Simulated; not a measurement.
# B_i (void) (0) in a 80-atom cell of Al2O3 (R-3c)

Wanted: the geometry of B_i (void) at charge 0 in Al2O3 (R-3c), and the states that it brings. We take a cell of 80 host atoms with 1 B put in.

Main program and level: unnamed code; plane-wave PAW DFT, PBEsol; relaxation and single points of a defect supercell.

### Step 1. Starting point

The cell holds 81 atoms: 32 Al, 48 O and 1 B. Cell: a = 10.278 Å, b = 10.278 Å, c = 10.278 Å, α = 55.3°, β = 55.3°, γ = 55.3°. It derives from Al2O3 (space group R-3c). Nearest the centre at fractional (0.495, 0.496, 0.009): B81 at 0.00 Å, Al63 at 1.93 Å, Al12 at 1.93 Å, O47 at 1.93 Å, O10 at 1.93 Å, O59 at 1.98 Å, O28 at 1.98 Å, O75 at 2.04 Å.

As a file:

```xyz
81
Lattice="4.7733 2.7559 8.6752 -4.7733 2.7559 8.6752 0.0000 -5.5117 8.6752" Properties=species:S:1:pos:R:3 pbc="T T T"
Al    0.0000    0.0000    8.4317
Al    0.0000    0.0000   11.0876
Al    0.0000    0.0000    1.9253
Al    0.0000    0.0000    4.5811
O     0.9268   -1.3779    5.4220
O     1.6567    0.1137    7.5908
O    -1.6567   -0.1137    5.4220
O     0.7299    1.4916    5.4220
O    -0.7299   -1.4916    7.5908
O    -0.9268    1.3779    7.5908
Al    0.0000   -2.7559   12.7694
Al    0.0000   -2.7559   15.4252
Al    0.0000   -2.7559    6.2629
Al    0.0000   -2.7559    8.9188
O     0.9268   -4.1338    9.7597
O     1.6567   -2.6422   11.9285
O    -1.6567   -2.8696    9.7597
O     0.7299   -1.2642    9.7597
O    -0.7299   -4.2475   11.9285
O    -0.9268   -1.3779   11.9285
Al   -2.3867    1.3779   12.7694
Al   -2.3867    1.3779   15.4252
Al   -2.3867    1.3779    6.2629
Al   -2.3867    1.3779    8.9188
O    -1.4598    0.0000    9.7597
O    -0.7299    1.4916   11.9285
O    -4.0434    1.2642    9.7597
O    -1.6567    2.8696    9.7597
O    -3.1166   -0.1137   11.9285
O    -3.3135    2.7559   11.9285
Al   -2.3867   -1.3779   17.1070
Al   -2.3867   -1.3779   19.7628
Al   -2.3867   -1.3779   10.6005
Al   -2.3867   -1.3779   13.2564
O    -1.4598   -2.7559   14.0973
O    -0.7299   -1.2642   16.2661
O    -4.0434   -1.4916   14.0973
O    -1.6567    0.1137   14.0973
O    -3.1166   -2.8696   16.2661
O    -3.3135    0.0000   16.2661
Al    2.3867    1.3779   12.7694
Al    2.3867    1.3779   15.4252
Al    2.3867    1.3779    6.2629
Al    2.3867    1.3779    8.9188
O     3.3135    0.0000    9.7597
O     4.0434    1.4916   11.9285
O     0.7299    1.2642    9.7597
O     3.1166    2.8696    9.7597
O     1.6567   -0.1137   11.9285
O     1.4598    2.7559   11.9285
Al    2.3867   -1.3779   17.1070
Al    2.3867   -1.3779   19.7628
Al    2.3867   -1.3779   10.6005
Al    2.3867   -1.3779   13.2564
O     3.3135   -2.7559   14.0973
O     4.0434   -1.2642   16.2661
O     0.7299   -1.4916   14.0973
O     3.1166    0.1137   14.0973
O     1.6567   -2.8696   16.2661
O     1.4598    0.0000   16.2661
Al    0.0000    2.7559   17.1070
Al    0.0000    2.7559   19.7628
Al    0.0000    2.7559   10.6005
Al    0.0000    2.7559   13.2564
O     0.9268    1.3779   14.0973
O     1.6567    2.8696   16.2661
O    -1.6567    2.6422   14.0973
O     0.7299    4.2475   14.0973
O    -0.7299    1.2642   16.2661
O    -0.9268    4.1338   16.2661
Al    0.0000    0.0000   21.4446
Al    0.0000    0.0000   24.1004
Al    0.0000    0.0000   14.9382
Al    0.0000    0.0000   17.5940
O     0.9268   -1.3779   18.4349
O     1.6567    0.1137   20.6037
O    -1.6567   -0.1137   18.4349
O     0.7299    1.4916   18.4349
O    -0.7299   -1.4916   20.6037
O    -0.9268    1.3779   20.6037
B    -0.0052    2.6795    8.6753
```

The host's dielectric constants go in as inputs: (3.29, 3.29, 3.26) for the electrons alone, (9.66, 9.66, 11.75) with the ions, from a response run on this crystal (DFPT, PBEsol) at that run's own cell.

The cell's shortest repeat is 9.5 Å.

The total moment is held at 1 μB.

### Step 2. Geometry, PBEsol

Each atom starts 0.05 Å or so off its site in a random direction. Forces are taken at one point at (¼, ¼, ¼). The electron count is odd, so at least one spin is unpaired; this run locks the moment at 1 μB.

Input file q0_M1.relax/input.yaml:

```yaml
crystal:
  lattice:
    - [2.38665266, 1.37793456, 4.33762254]
    - [-2.38665266, 1.37793456, 4.33762254]
    - [0.0, -2.75586912, 4.33762254]
  atoms:
    - { symbol: Al, position: [0.6479532, 0.6479532, 0.6479532] }
    - { symbol: Al, position: [0.8520468, 0.8520468, 0.8520468] }
    - { symbol: Al, position: [0.1479532, 0.1479532, 0.1479532] }
    - { symbol: Al, position: [0.3520468, 0.3520468, 0.3520468] }
    - { symbol: O, position: [0.44416831, 0.05583169, 0.75] }
    - { symbol: O, position: [0.94416831, 0.25, 0.55583169] }
    - { symbol: O, position: [0.05583169, 0.75, 0.44416831] }
    - { symbol: O, position: [0.75, 0.44416831, 0.05583169] }
    - { symbol: O, position: [0.25, 0.55583169, 0.94416831] }
    - { symbol: O, position: [0.55583169, 0.94416831, 0.25] }
  supercell: [2, 2, 2]
  defects:
    - { interstitial: { symbol: B, position: [0.494839, 0.495925, 0.009237] } }
basis:
  ecutwfc: 420
  xc_grid: 2
hamiltonian:
  xc: pbesol
  pseudopotentials: { kind: paw, paw: { folder: soft_1 }, xc_functional: pbe }
kpoints:
  mp_grid: { grid: [1, 1, 1], shift: [0.25, 0.25, 0.25] }
magnetization:
  spin_polarized: true
  initial_magnetization: 1
  spin_locking: { lock_magnetization: hard }
scf:
  occupations: { method: fixed }
  max_iter: 60
output:
  forces: true
  charged_corrections: { epsilon: [3.29, 3.29, 3.26], static_epsilon: [9.66, 9.66, 11.75] }
relax:
  f_tol: 0.02
  max_steps: 80
  random_displacement: { amplitude: 0.05, seed: 5883 }
checkpoint:
  write: "../q0_M1.relax.run"
  compress: false
  write_wavefunctions: true
  write_every: 100000
```

Started as:

```
dft run input.yaml --threads 4 --pin off --max-ram 7536MiB --backend cpu --events-out ev --progress --plain --runs-dir out
```

Numbers of over 12 decimals in the logs are rounded to 6 here.

The log of the run:

```text
[... repeated set-up lines and file paths are left out, and long positions are rounded to six places ...]
Engine: dft, aarch64-unknown-linux-gnu
Pseudopotentials: kind: paw
Pseudopotential: Al, paw, valence charge 3, recommended cutoff 420 eV (normal), soft_1/Al.paw
Pseudopotential: O, paw, valence charge 6, recommended cutoff 420 eV (normal), soft_1/O.paw
Pseudopotential: B, paw, valence charge 3, recommended cutoff 420 eV (normal), soft_1/B.paw
Functional definition: PBEsol
  exchange = pbesol_x
  correlation = pbesol_c
Crystal: 81 atoms, lattice volume = 684.717 Å³
Basis set: ecut = 420 eV, 13355 PW (Γ), exchange–correlation on 144×144×144 points (8 copies of the dense FFT grid, shifted against one another)
Bands: 275, of which v1, the nominal top of the filled ones, is band 194 counted from 1 (193 counted from 0)
Symmetry: 1 space group operations
k-points: 1
Non-local potential: Al, projectors of the file, l = 0: 2, l = 1: 2, l = 2: 1
Non-local potential: O, projectors of the file, l = 0: 2, l = 1: 2, l = 2: 1
Non-local potential: B, projectors of the file, l = 0: 2, l = 1: 2, l = 2: 1
PAW form: soft (Blöchl's): semilocal exchange-correlation on the pseudo side does not see the compensation charge
PAW frozen core: Al, regenerated for the run's functional, and the local potential with it (the file was generated under x = pbe(κ = 0.804, μ = 0.219515), c = pbe(β = 0.066725))
PAW frozen core: O, regenerated for the run's functional, and the local potential with it (the file was generated under x = pbe(κ = 0.804, μ = 0.219515), c = pbe(β = 0.066725))
PAW frozen core: B, regenerated for the run's functional, and the local potential with it (the file was generated under x = pbe(κ = 0.804, μ = 0.219515), c = pbe(β = 0.066725))
PAW one-centre angular grid: Al, 110 points (default); XC on 64 Gauss nodes
PAW one-centre angular grid: O, 110 points (default); XC on 64 Gauss nodes
PAW one-centre angular grid: B, 110 points (default); XC on 64 Gauss nodes
Initial density: superposition of atomic densities (chi_scale 0.1, normalization cell, long waves kept (reshape's long-wave potential 0.17 eV rms))
Starting moments: Σ|m| = 1 μB on 81 of 81 sites
Initial wavefunctions: pseudopotential atomic-orbital guess
Functional: x = pbesol(κ = 0.804, μ = 0.123457), c = pbesol(β = 0.046)
SCF iter   1: F=—  HF=-43996.523370 eV  |F-HF|=—  |Δ(HF+E_count)|=         —  Δρ=6.00e-2 (↑6.00e-2 ↓5.86e-2)  dr2=9.43e1  dr2_m=2.74e-1  M=1.000 μB ∫|m|=1.020 μB  β_m=0.30  ethr=3.10e-3  ⟨swp⟩=5.0  Hψ=1660  notcnv=0  defer=156
preconditioner: auto → Resta (q_TF=auto, 2.481 Å⁻¹)  ε∞=3.4  [insulator: Δε(μ)=1.413 eV  Ē_g=18.177 eV  n_scr=174 (ndim 8)  ℏωp=27.9 eV  f_vac=0.000  ε∞_Penn≈3.4]
spin=Collinear: Resta preconditioning applied to the charge; magnetization (m = ρ↑ − ρ↓) channel mixes plain (no charge-response kernel on spin).
SCF iter   2: F=—  HF=-43976.569829 eV  |F-HF|=—  |Δ(HF+E_count)|=    2.00e1  Δρ=3.04e-2 (↑3.04e-2 ↓2.88e-2)  dr2=2.52e1  dr2_m=1.35e-1  M=1.000 μB ∫|m|=1.021 μB  β_m=0.44  ethr=3.10e-3  ⟨swp⟩=2.0  Hψ=925  notcnv=0  defer=154
SCF iter   3: F=—  HF=-43969.770390 eV  |F-HF|=—  |Δ(HF+E_count)|=    6.80e0  Δρ=1.19e-2 (↑1.19e-2 ↓1.18e-2)  dr2=1.96e0  dr2_m=1.16e-2  M=1.000 μB ∫|m|=1.092 μB  β_m=0.64  ethr=3.10e-3  ⟨swp⟩=3.0  Hψ=831  notcnv=0  defer=156
SCF iter   4: F=—  HF=-43969.397442 eV  |F-HF|=—  |Δ(HF+E_count)|=   3.73e-1  Δρ=2.50e-3 (↑2.50e-3 ↓2.22e-3)  dr2=1.08e-1  dr2_m=1.12e-3  M=1.000 μB ∫|m|=1.055 μB  β_m=0.65  ethr=5.08e-4  ⟨swp⟩=2.0  Hψ=572  notcnv=0  defer=158
SCF iter   5: F=—  HF=-43969.395537 eV  |F-HF|=—  |Δ(HF+E_count)|=   1.90e-3  Δρ=7.11e-4 (↑7.11e-4 ↓5.95e-4)  dr2=8.36e-3  dr2_m=1.30e-4  M=1.000 μB ∫|m|=1.052 μB  β_m=0.65  ethr=2.78e-5  ⟨swp⟩=3.0  Hψ=695  notcnv=0  defer=159
SCF iter   6: F=—  HF=-43969.396948 eV  |F-HF|=—  |Δ(HF+E_count)|=   1.41e-3  Δρ=2.74e-4 (↑2.48e-4 ↓2.74e-4)  dr2=1.26e-3  dr2_m=3.02e-5  M=1.000 μB ∫|m|=1.052 μB  β_m=0.74  ethr=2.16e-6  ⟨swp⟩=2.0  Hψ=853  notcnv=0  defer=159
SCF iter   7: F=—  HF=-43969.397578 eV  |F-HF|=—  |Δ(HF+E_count)|=   6.31e-4  Δρ=9.39e-5 (↑9.39e-5 ↓8.64e-5)  dr2=1.84e-4  dr2_m=2.00e-6  M=1.000 μB ∫|m|=1.052 μB  β_m=0.73  ethr=3.25e-7  ⟨swp⟩=2.0  Hψ=687  notcnv=0  defer=159
SCF iter   8: F=—  HF=-43969.397612 eV  |F-HF|=—  |Δ(HF+E_count)|=   3.32e-5  Δρ=4.92e-5 (↑3.65e-5 ↓4.92e-5)  dr2=4.20e-5  dr2_m=9.88e-7  M=1.000 μB ∫|m|=1.052 μB  β_m=0.68  ethr=4.76e-8  ⟨swp⟩=2.0  Hψ=777  notcnv=0  defer=159
SCF iter   9: F=—  HF=-43969.397611 eV  |F-HF|=—  |Δ(HF+E_count)|=   8.79e-7  Δρ=1.34e-5 (↑1.04e-5 ↓1.34e-5)  dr2=3.37e-6  dr2_m=1.86e-7  M=1.000 μB ∫|m|=1.052 μB  β_m=0.78  ethr=2.58e-9  ⟨swp⟩=4.0  Hψ=1258  notcnv=0
SCF iter  10: F=-43969.397611 eV  HF=-43969.397611 eV  |F-HF|=2.85e-7  |Δ(HF+E_count)|=   7.62e-7  Δρ=5.55e-6 (↑4.30e-6 ↓5.55e-6)  dr2=4.85e-7  dr2_m=2.35e-8  M=1.000 μB ∫|m|=1.052 μB  ethr=8.71e-10  ⟨swp⟩=3.0  Hψ=1136  notcnv=0
SCF 1 converged in 10 iterations: F = -43969.397611 eV  dr2 = 4.85e-7
  greatest PAW one-centre occupation: 0.870 electrons in one spin orbital (limit 2), on the O atom at site 46 (counted from 0), in its partial waves of l = 0
relax step   1: F+E_penalty+E_count = -43969.39761115 eV  Δ(F+E_penalty+E_count) = +0.000e0 eV  max|allowed force component| = 3.578e0 eV/Å  Δτ_max = 0.0000 Å  (10 SCF iters, dr2 threshold 1.00e-5 eV, accepted)
[... the SCF cycles and remarks between the steps are left out from here to the last step ...]
relax step   2: F+E_penalty+E_count = -43971.78054530 eV  Δ(F+E_penalty+E_count) = -2.383e0 eV  max|allowed force component| = 2.348e0 eV/Å  Δτ_max = 0.0953 Å  (5 SCF iters, dr2 threshold 1.00e-4 eV, accepted)
relax step   3: F+E_penalty+E_count = -43973.45909366 eV  Δ(F+E_penalty+E_count) = -1.679e0 eV  max|allowed force component| = 6.397e-1 eV/Å  Δτ_max = 0.2000 Å  (8 SCF iters, dr2 threshold 1.00e-4 eV, accepted)
relax step   4: F+E_penalty+E_count = -43973.58324272 eV  Δ(F+E_penalty+E_count) = -1.241e-1 eV  max|allowed force component| = 5.566e-1 eV/Å  Δτ_max = 0.0453 Å  (6 SCF iters, dr2 threshold 3.04e-5 eV, accepted)
relax step   5: F+E_penalty+E_count = -43973.69907118 eV  Δ(F+E_penalty+E_count) = -1.158e-1 eV  max|allowed force component| = 1.187e0 eV/Å  Δτ_max = 0.0614 Å  (7 SCF iters, dr2 threshold 2.30e-5 eV, accepted)
relax step   6: F+E_penalty+E_count = -43973.95640182 eV  Δ(F+E_penalty+E_count) = -2.573e-1 eV  max|allowed force component| = 1.386e0 eV/Å  Δτ_max = 0.1252 Å  (6 SCF iters, dr2 threshold 1.00e-4 eV, accepted)
[...]
relax step  10: F+E_penalty+E_count = -43974.43627557 eV  Δ(F+E_penalty+E_count) = +1.633e-1 eV  max|allowed force component| = 1.536e0 eV/Å  Δτ_max = 0.2000 Å  (7 SCF iters, dr2 threshold 1.00e-4 eV, rejected (line search))
relax step  11: F+E_penalty+E_count = -43974.73639018 eV  Δ(F+E_penalty+E_count) = -1.368e-1 eV  max|allowed force component| = 1.525e-1 eV/Å  Δτ_max = 0.0707 Å  (9 SCF iters, accepted)
relax step  12: F+E_penalty+E_count = -43974.74707873 eV  Δ(F+E_penalty+E_count) = -1.069e-2 eV  max|allowed force component| = 1.020e-1 eV/Å  Δτ_max = 0.0408 Å  (7 SCF iters, dr2 threshold 1.45e-6 eV, accepted)
relax step  13: F+E_penalty+E_count = -43974.75177540 eV  Δ(F+E_penalty+E_count) = -4.697e-3 eV  max|allowed force component| = 1.055e-1 eV/Å  Δτ_max = 0.0267 Å  (7 SCF iters, dr2 threshold 6.50e-7 eV, accepted)
relax step  14: F+E_penalty+E_count = -43974.75343033 eV  Δ(F+E_penalty+E_count) = -1.655e-3 eV  max|allowed force component| = 4.759e-2 eV/Å  Δτ_max = 0.0112 Å  (5 SCF iters, dr2 threshold 4.97e-6 eV, accepted)
relax step  15: F+E_penalty+E_count = -43974.75339959 eV  Δ(F+E_penalty+E_count) = +3.073e-5 eV  max|allowed force component| = 1.003e-1 eV/Å  Δτ_max = 0.0221 Å  (7 SCF iters, dr2 threshold 4.61e-7 eV, rejected (line search))
relax step  16: F+E_penalty+E_count = -43974.75343061 eV  Δ(F+E_penalty+E_count) = -2.804e-7 eV  max|allowed force component| = 4.740e-2 eV/Å  Δτ_max = 0.0000 Å  (8 SCF iters, accepted)
relax step  17: F+E_penalty+E_count = -43974.75339831 eV  Δ(F+E_penalty+E_count) = +3.230e-5 eV  max|allowed force component| = 1.004e-1 eV/Å  Δτ_max = 0.0221 Å  (7 SCF iters, dr2 threshold 4.57e-7 eV, rejected (line search))
SCF iter   1: F=—  HF=-43974.753705 eV  |F-HF|=—  |Δ(HF+E_count)|=         —  Δρ=3.86e-4 (↑3.86e-4 ↓2.37e-4)  dr2=1.88e-3  dr2_m=2.05e-4  M=1.000 μB ∫|m|=1.072 μB  β_m=0.30  ethr=4.70e-6  ⟨swp⟩=5.0  Hψ=1079  notcnv=0  defer=159
SCF iter   2: F=—  HF=-43974.753516 eV  |F-HF|=—  |Δ(HF+E_count)|=   1.89e-4  Δρ=2.69e-4 (↑2.69e-4 ↓1.62e-4)  dr2=8.38e-4  dr2_m=1.06e-4  M=1.000 μB ∫|m|=1.072 μB  β_m=0.61  ethr=4.85e-7  ⟨swp⟩=2.0  Hψ=570  notcnv=0  defer=159
SCF iter   3: F=—  HF=-43974.753391 eV  |F-HF|=—  |Δ(HF+E_count)|=   1.25e-4  Δρ=4.27e-5 (↑4.27e-5 ↓3.01e-5)  dr2=2.22e-5  dr2_m=2.08e-6  M=1.000 μB ∫|m|=1.073 μB  β_m=0.59  ethr=2.17e-7  ⟨swp⟩=2.5  Hψ=785  notcnv=0  defer=158
SCF iter   4: F=—  HF=-43974.753877 eV  |F-HF|=—  |Δ(HF+E_count)|=   4.86e-4  Δρ=1.35e-5 (↑1.28e-5 ↓1.35e-5)  dr2=2.47e-6  dr2_m=2.50e-7  M=1.000 μB ∫|m|=1.073 μB  β_m=0.76  ethr=5.74e-9  ⟨swp⟩=2.5  Hψ=783  notcnv=0  defer=155
SCF iter   5: F=—  HF=-43974.753877 eV  |F-HF|=—  |Δ(HF+E_count)|=   1.99e-7  Δρ=3.31e-6 (↑2.98e-6 ↓3.31e-6)  dr2=1.77e-7  dr2_m=8.74e-9  M=1.000 μB ∫|m|=1.073 μB  β_m=0.73  ethr=6.38e-10  ⟨swp⟩=2.0  Hψ=782  notcnv=0  defer=155
iter 6 did not close the SCF: its close was put off for a magnetic moment that had not settled (scf_convergence_deferred on its scf_iter line)
SCF iter   6: F=-43974.753877 eV  HF=-43974.753877 eV  |F-HF|=1.14e-8  |Δ(HF+E_count)|=   1.56e-8  Δρ=1.24e-6 (↑1.24e-6 ↓1.17e-6)  dr2=2.20e-8  dr2_m=1.68e-9  M=1.000 μB ∫|m|=1.073 μB  β_m=0.70  ethr=2.58e-11  ⟨swp⟩=4.0  Hψ=1335  notcnv=0
SCF iter   7: F=-43974.753877 eV  HF=-43974.753877 eV  |F-HF|=4.07e-10  |Δ(HF+E_count)|=  9.53e-10  Δρ=3.60e-7 (↑3.60e-7 ↓3.43e-7)  dr2=1.40e-9  dr2_m=3.62e-10  M=1.000 μB ∫|m|=1.073 μB  ethr=5.68e-12  ⟨swp⟩=1.0  Hψ=1340  notcnv=0
SCF 18 converged in 7 iterations: F = -43974.753877 eV  dr2 = 1.40e-9
relax step  18: F+E_penalty+E_count = -43974.75387686 eV  Δ(F+E_penalty+E_count) = -4.463e-4 eV  max|allowed force component| = 1.351e-2 eV/Å  Δτ_max = 0.0108 Å  (7 SCF iters, accepted)
NSCF: frozen V_eff on 1 k-points
the band table was solved once a step of the walk had ended and its energy, with any forces and stress, was formed, with the checks that follow a solve (2850 applications of the Hamiltonian). They found nothing against the state; [...]
SCF converged after 7 iterations
Stability checked in part: among states of this total moment the steps that led to this state did not find it unstable. No probe was made; neither looks for a lower state of another moment (fixed_total_moment; see scf.lower_state_search)
Magnetization: 1.0000 μB (194.0000 up, 193.0000 down)
Absolute magnetization: 1.0760 μB (∫|ρ↑−ρ↓|, with the PAW one-centre terms)
Spin contamination: 0.0034 ħ² per cell (⟨S²⟩ above its minimum at these occupations)
Per-site moments (μB) at R_I (Å): [(8.084750927005039e-5, 0.736599), (0.000193388, 0.752732), (3.0804979884602534e-5, 0.763882), [... 78 left out ...]
Free energy (F): -43974.753877 eV
Harris-Foulkes:  -43974.753877 eV  (|F-HF|=4.07e-10)
Internal energy: -43974.753877 eV  (E = F + TS)
E sigma→0 (E₀):  -43974.753877 eV
Fermi energy:    12.575436 (↑ 12.575436, ↓ 10.823757) eV
--- Per-component energies (eV) ---
  E_band       = 506.584826
  E_kinetic    = 9163.503497
  E_local      = -15703.381419  (includes V_loc(G=0)·N_el)
  E_nonlocal   = 2841.743740
  E_hartree    = 5948.444312
  E_xc         = -4718.059083
  E_vxc        = -5459.871904  (∫ρ·V_xc dr)
  E_paw        = -22257.401203  (= ΣΔE_a)
  E_vpaw       = -2232.335906  (= ΣTr[D̂ρ^β])
  E_aug_tail   = 0.038064  (compensation charges beyond the density's cutoff)
  E_ewald      = -19251.962765
  E_core_change = 2.320981  (= ΣΔE_core)
  E_smearing   = -0.000000  (= −TS)
  E_closure    = -0.000000  (closes the sum)
  Σ components = -43974.753877   (vs F -43974.753877, Δ=0.00e0)
--- Forces (eV/Å), atoms counted from 1 ---
  atom   1  Al     0.00164501    -0.00275448     0.00142565
  atom   2  Al    -0.00115768    -0.00024361    -0.00098893
  [... 7 atoms left out ...]
  atom  10  O     -0.00579411    -0.01303335    -0.01351114
  [... 1 atom left out ...]
  atom  12  Al    -0.00430905     0.00614996     0.00060844
  [... 15 atoms left out ...]
  atom  28  O      0.00132011     0.00144294    -0.00037398
  [... 7 atoms left out ...]
  atom  36  O      0.00103442    -0.00029214    -0.00083606
  [... 10 atoms left out ...]
  atom  47  O     -0.00761850     0.00430155    -0.00026919
  [... 11 atoms left out ...]
  atom  59  O     -0.00115353     0.00273132     0.00256277
  [... 3 atoms left out ...]
  atom  63  Al    -0.00313211     0.00000435    -0.00506139
  [... 11 atoms left out ...]
  atom  75  O     -0.00286823    -0.00130888     0.00072565
  [... 5 atoms left out ...]
  atom  81  B      0.00337764    -0.00173947     0.00745543
  max |Σ_I F_I| component: 1.37e-5 eV/Å
--- Band table (eV) ---
  k-point 0 ↑: bands = ["-11.7722", "-11.2534", "-10.8786", "-10.6773", [... 267 left out ...] "20.6664", "20.7246", "20.7424", "20.8110"]
  k-point 0 ↓: bands = ["-11.7020", "-11.2204", "-10.8597", "-10.6334", [... 267 left out ...] "20.6831", "20.7361", "20.7614", "20.8243"]
--- Relaxed structure (18 steps of the walk, 15 accepted, 0 SCFs on fresh bases) ---
  F+E_penalty+E_count = -43974.75387686 eV   max|allowed force component| = 1.351e-2 eV/Å
  atoms:
    - { symbol: Al, position: [0.317619, 0.301975, 0.352087] }
    - { symbol: Al, position: [0.418525, 0.433091, 0.432592] }
    [... 7 atoms left out ...]
    - { symbol: O, position: [0.247543, 0.466875, 0.176990] }
    [... 1 atom left out ...]
    - { symbol: Al, position: [0.462253, 0.423161, 0.895491] }
    [... 15 atoms left out ...]
    - { symbol: O, position: [0.361851, 0.750629, 0.028972] }
    [... 7 atoms left out ...]
    - { symbol: O, position: [0.478036, 0.640445, 0.749244] }
    [... 10 atoms left out ...]
    - { symbol: O, position: [0.517372, 0.372267, 0.208305] }
    [... 11 atoms left out ...]
    - { symbol: O, position: [0.657602, 0.249468, 0.953794] }
    [... 3 atoms left out ...]
    - { symbol: Al, position: [0.566743, 0.585708, 0.062305] }
    [... 11 atoms left out ...]
    - { symbol: O, position: [0.724768, 0.530149, 0.868798] }
    [... 5 atoms left out ...]
    - { symbol: B, position: [0.420686, 0.467042, 0.080062] }
```

The job ended after 5.4 min (4 threads of Arm Neoverse V1, shared host; peak memory 2.3 GiB).

The steps of the relaxation:

| step | energy less that of the first step (eV) | largest force component (eV/Å) |
| --- | --- | --- |
| 1 | 0.0000 | 3.5783 |
| 2 | -2.3829 | 2.3484 |
| 3 | -4.0615 | 0.6397 |
| 4 | -4.1856 | 0.5566 |
| 5 | -4.3015 | 1.1875 |
| 6 | -4.5588 | 1.3860 |
| 7 | -4.8375 | 1.2611 |
| 8 | -5.0612 | 1.8774 |
| 9 | -5.2020 | 1.5161 |
| 10 | -5.0387 | 1.5360 |
| 11 | -5.3388 | 0.1525 |
| 12 | -5.3495 | 0.1020 |
| 13 | -5.3542 | 0.1055 |
| 14 | -5.3558 | 0.0476 |
| 15 | -5.3558 | 0.1003 |
| 16 | -5.3558 | 0.0474 |
| 17 | -5.3558 | 0.1004 |
| 18 | -5.3563 | 0.0135 |

Relaxation steps 10, 15, 17 were tried and not accepted.

The atoms that moved most (Å, from the sites as typed, ahead of the random displacement, the mean shift of all atoms taken out):

| atom | dx | dy | dz | length |
| --- | --- | --- | --- | --- |
| B81 | -0.212 | -0.680 | -0.278 | 0.764 |
| O10 | -0.116 | -0.390 | 0.144 | 0.431 |
| O59 | 0.296 | 0.107 | -0.121 | 0.337 |
| Al12 | 0.191 | 0.255 | 0.026 | 0.320 |
| Al1 | 0.079 | -0.238 | -0.001 | 0.251 |
| O28 | -0.195 | 0.031 | 0.144 | 0.244 |
| O47 | -0.033 | 0.034 | -0.233 | 0.238 |
| O36 | -0.041 | 0.212 | -0.062 | 0.224 |

The largest force component ends at 0.0135 eV/Å, within the tolerance of 0.02 eV/Å. The energy fell by 5.36 eV, counted from the randomly displaced start.

Neighbours of B81 at the end:

| atom | distance (Å) |
| --- | --- |
| O10 | 1.464 |
| O47 | 1.613 |
| Al12 | 1.954 |
| Al1 | 2.258 |
| Al63 | 2.300 |
| Al24 | 2.396 |
| O28 | 2.399 |
| O59 | 2.476 |

Among the atoms that came to bonding distance: O10–B81 1.46 Å (from 1.93).

[end of part 1 of 2]

[Logs are printed without paths, hosts, clocks, repeated set-up lines and the standing remarks that a program may print on its own settings, such as how far it seeks lower states.]

[Hosts, paths, dates, database ids (printed as entryN), source tags and the programs' standing remarks are cut or masked in the printed files.]

[A defect's name tells the site on which it was built; relaxed atoms can leave that site.]

[For some hosts the program warned that the k-mesh of the response run may be too coarse for force constants and the static dielectric constant; such warnings are not shown here.]
